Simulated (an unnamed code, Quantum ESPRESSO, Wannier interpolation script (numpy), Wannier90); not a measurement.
# ZrPt: Hall conductivities by two programs, part 2 of 2

Aim: run one cell of ZrPt through two programs and see how far the Hall conductivities agree.

unnamed code, and Quantum ESPRESSO with Wannier90; PBE, plane waves, spinors with spin–orbit coupling; Wannier interpolation.

So far. Step 4 (Sums over the zone): On the meshes from coarse to fine the spin Hall component z:xy at 100 K reads -24, 61 and 117 (hbar/e) S/cm. The last step changes it by about 48 %, so the sum is not converged. Step 5 (SCF on spinors, Quantum ESPRESSO): The run, held to time reversal, converged; its Fermi energy lies at 18.10 eV on this program's zero.

### 9. Berry-phase sums

Level of this step: Wannier interpolation of PBE plane-wave DFT on spinors with spin-orbit coupling, PseudoDojo norm-conserving fully relativistic potentials; rigid bands, intrinsic parts (Wannier interpolation script (numpy)).

The same sums are made on Wannier90's model.

A script takes Wannier90's subspace and gauge as they are, with no iterations of its own, and reads the exact spin matrices. Pairs of states closer than 0.02 eV are damped in the spin and orbital sums (the key broadening serves the optics alone). Meshes are rounded to multiples of the Wannier mesh, and the results are averaged over the point group, which imposes its zeros and equalities. 

berry.in reads:

```
seed = w
model = wannier90
reduce_mesh = true
fermi_energy = 18.10158
temperature = 100
threads = 4
electrons = 28
meshes = 12 12 9  24 24 18  40 40 30
outer_window = 9.91 54.63
frozen_window = 9.91 20.1
broadening = 0.2
```

Launch:

```
$ python berry.py berry.in
```

Output:

```text
Wannier interpolation of Berry-phase quantities

 bands 146, functions 72, k-points 48 (4 4 3), neighbours 8
 states in the outer window: 136 to 144; frozen: 34 to 38
 subspace: Omega_I = 68.0911 A^2 [...]; least singular value of the projections 5.35e-02; [...]; share on the trial orbitals 0.9701
 total spread 116.2642 A^2
   n      centre (A)                     spread (A^2)
   1    1.7167   -3.7560    3.2118     2.5147
   2    1.7167   -3.7560    3.2118     2.5147
   3    1.7167   -3.4154    3.2118     2.6264
   4    1.7167   -3.4154    3.2118     2.6264
   5    1.7167   -3.4820    3.2118     2.5124
   6    1.7167   -3.4820    3.2118     2.5124
[...]
sums are averaged over 16 operations of the point group (8 with time reversal)
 Fermi level of the model for 28 electrons at 100 K: 18.1170 eV (+15 meV from the typed one)
 model ready after 9 s

 anomalous Hall conductivity at the Fermi level (S/cm)
   mesh            T = 0: yz          zx          xy    |  T: yz          zx          xy       seconds   points summed
   12   12    9          0.0         0.0         0.0  |         0.0         0.0         0.0       4.8      1296
   24   24   18          0.0         0.0         0.0  |         0.0         0.0         0.0       8.9      2496
   40   40   30          0.0         0.0         0.0  |         0.0         0.0         0.0      31.6      8928
 mesh 12 12 9: spin Hall z:xy x:yz y:zx     -42.8     169.9     104.6; orbital    2899.7    3662.6    1695.0; Nernst   0.000   0.000   0.000
 mesh 24 24 18: spin Hall z:xy x:yz y:zx      28.5       6.8    -133.9; orbital    2369.7    3481.8    1839.1; Nernst   0.000   0.000   0.000
 mesh 40 40 30: spin Hall z:xy x:yz y:zx      78.2      20.1    -229.9; orbital    2675.8    3655.8    1775.2; Nernst   0.000   0.000   0.000
 largest part removed by the averaging on the shifted mesh 12 12 9 (noise of model and mesh): ahc 7, shc 76, ohc 80

 at the Fermi level, T = 100 K: states below 28.005, density of states 1.627 /eV a cell
[...]
plasma energies xx yy zz (eV):    4.139    3.029    3.398
[...]
spin Hall conductivity ((hbar/e) S/cm); rows current, columns field
   x         0.0        0.0        0.0
             0.0        0.0       20.1
             0.0      -33.9        0.0
   y         0.0        0.0      185.4
             0.0        0.0        0.0
          -229.9        0.0        0.0
   z         0.0       78.2        0.0
          -116.7        0.0        0.0
             0.0        0.0        0.0
 orbital (atom-centred) Hall conductivity ((hbar/e) S/cm); rows current, columns field
   x         0.0        0.0        0.0
             0.0        0.0     3655.8
             0.0    -2629.9        0.0
   y         0.0        0.0    -2099.5
             0.0        0.0        0.0
          1775.2        0.0        0.0
   z         0.0     2675.8        0.0
         -2971.3        0.0        0.0
             0.0        0.0        0.0
[...]
done after 54 s
```

It took 54 s on 4 threads of Arm Neoverse V2, shared host; peak memory 0.92 GiB; 3.4 min of CPU time.

The model follows the run's bands within 1.5 eV of the Fermi energy to 21 meV r.m.s. and 120 meV at worst, inside the 50 and 400 meV that were set as limits.

On the meshes from coarse to fine the spin Hall component z:xy at 100 K reads -43, 28 and 78 (hbar/e) S/cm. The last step changes it by about 64 %, so the sum is not converged.

### 10. Side by side

Potentials: norm-conserving in the unnamed code, norm-conserving in Quantum ESPRESSO (the same PseudoDojo files). Cutoffs 800 and 857.2 eV, self-consistent meshes 5×5×4 and 5×5×4, smearing 0.05 and 0.05 eV.

| quantity | unnamed code | Quantum ESPRESSO |
| --- | --- | --- |
| spin Hall conductivity ((hbar/e) S/cm) | 117 | 78 |
| miss along the path near the Fermi energy, r.m.s. (eV) | 0.01735 | 0.0211 |

The runs together, line y:zx. Table of spin Hall conductivity, y:zx by shift of the Fermi energy, zero at the neutral filling; values in (hbar/e) S/cm:

| shift of the Fermi energy (eV) | unnamed code | Quantum ESPRESSO |
| --- | --- | --- |
| -1.50 | 847 | 848 |
| -1.40 | 797 | 808 |
| -1.35 | 726 | 760 |
| -1.25 | 581 | 590 |
| -1.20 | 532 | 552 |
| -1.10 | 407 | 424 |
| -1.00 | 287 | 324 |
| -0.95 | 211 | 236 |
| -0.85 | 152 | 146 |
| -0.75 | 118 | 103 |
| -0.70 | 89.5 | 80.2 |
| -0.60 | 6.3 | -5.4 |
| -0.55 | -15.5 | -21.2 |
| -0.45 | -14.3 | -16.9 |
| -0.35 | -15.8 | -24.6 |
| -0.30 | 14.1 | -32.7 |
| -0.20 | -110 | -123 |
| -0.10 | -206 | -215 |
| -0.05 | -199 | -195 |
| 0.00 | -226 | -230 |
| 0.05 | -157 | -167 |
| 0.10 | -32.6 | -44.4 |
| 0.20 | 68.8 | 50.1 |
| 0.30 | 142 | 117 |
| 0.35 | 158 | 130 |
| 0.45 | 176 | 159 |
| 0.55 | 174 | 141 |
| 0.60 | 135 | 121 |
| 0.70 | 37.7 | 44.3 |
| 0.75 | -12.5 | -35.3 |
| 0.85 | 31.8 | -55.9 |
| 0.95 | 172 | 115 |
| 1.00 | 187 | 172 |
| 1.10 | 312 | 361 |
| 1.20 | 361 | 394 |
| 1.25 | 408 | 422 |
| 1.35 | 485 | 485 |
| 1.40 | 457 | 420 |
| 1.50 | 478 | 443 |

### 11. Outcome

- spin Hall conductivity, the unnamed code: 117 (hbar/e) S/cm
- spin Hall conductivity, Quantum ESPRESSO: 78 (hbar/e) S/cm

The spin Hall conductivities, 117 and 78, differ by 33 % of the larger, which lies inside the last mesh step of the sums (56), so no difference between the programs is shown. In doubt for the unnamed code: the spin Hall value (not converged in the mesh; on the coarsest mesh the averaging over the point group removed a part that isn't small against it). In doubt for Quantum ESPRESSO: the spin Hall value (not converged in the mesh; on the coarsest mesh the averaging over the point group removed a part that isn't small against it). Over the scan the two curves (y:zx) lie furthest apart at a shift of 0.90 eV (130 against 19.9), which is 13 % of the larger curve's peak. Both models are summed by one script on like meshes, so this tests the states and the Wannier functions, not the sum. The spin operators differ too: projected for the unnamed code, exact for Quantum ESPRESSO. The orbital Hall values in the logs, 2994 and 2676, use the same shells but different trial orbitals. Only the intrinsic part is computed; wherever there are carriers, scattering adds side-jump and skew parts of either sign. The cell comes from a database of computed structures and need not be a phase that has been made.

[Logs and program files are shortened in this print: banners, set-up blocks, solver, clock and traceback lines can be left out without a mark of their own.]

[Logs are printed without paths, hosts, clocks, repeated set-up lines and the standing remarks that a program may print on its own settings, such as how far it seeks lower states.]

[Hosts, paths, dates, database ids (printed as entryN), source tags and the programs' standing remarks are cut or masked in the printed files.]

[Where a cell is said to come from a database of computed structures, the database is the Materials Project.]

[Lattice constants of own cells that a recipe calls measured were typed without a cited source.]

[This study's Quantum ESPRESSO runs used version 7.5.]
